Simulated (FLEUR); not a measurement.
```json
{"subject": "GdCu: which magnetic order is lowest", "lattice_ang": [[3.502, 0.0, 0.0], [0.0, 7.004, 0.0], [0.0, 3.502, 3.502]], "atoms": [["Gd", 0.5, 0.0, 0.5], ["Gd", 0.5, 0.5, 0.5], ["Cu", 0.0, 0.0, 0.0], ["Cu", 0.0, 0.5, 0.0]], "method": "PBE with U = 6.7 eV, J = 0.7 eV on Gd f; all-electron FLAPW, Dirac cores, scalar-relativistic bands (and 1 further level or step)", "program": "FLEUR MaX-R8.1", "settings_of_one_run": "kmax 3.6 1/bohr, gmax 10.8 1/bohr, muffin tin radii Gd: 2.79, Cu: 2.79 bohr, lmax Gd: [10, 8], Cu: [10, 8], hist occupations, smearing width 0.08 eV, mixer Anderson, mixing 0.05, max iterations 130, stop 0.0001 me/bohr³, collinear spin, 6×3×6 k-mesh, double counting FLL, mesh matched on, seeded occupations whole cubic f orbitals, Hund's first rule, starting moments 7 -7 0 0 μB", "cost": "4 runs, 3.1 min in all on 4 MPI ranks of AMD EPYC 9R45 (Zen 5), shared host (the runs of this entry)", "notes": "This is the lowest of 3 finished starts, no proof of the ground state.", "results": {"lowest_state_found": "antiferromagnetic (initial antiferro q=(0,1/2,1/2) +-)", "largest_site_spin_moment": "7.21 μB", "next_finished_state": "ferromagnetic, 22.9 meV a seeded atom higher", "orbital_moment_on_the_atom_of_largest_spin_along_its_spin_spin_orbit_run": "-0.0124 μB", "spin_plus_orbital_moment": "Gd 7.18 μB"}}
```

[Logs and program files are shortened in this print: banners, set-up blocks, solver, clock and traceback lines can be left out without a mark of their own.]

[Logs are printed without paths, hosts, clocks, repeated set-up lines and the standing remarks that a program may print on its own settings, such as how far it seeks lower states.]

[Hosts, paths, dates, database ids (printed as entryN), source tags and the programs' standing remarks are cut or masked in the printed files.]

[Where a cell is said to come from a database of computed structures, the database is the Materials Project.]
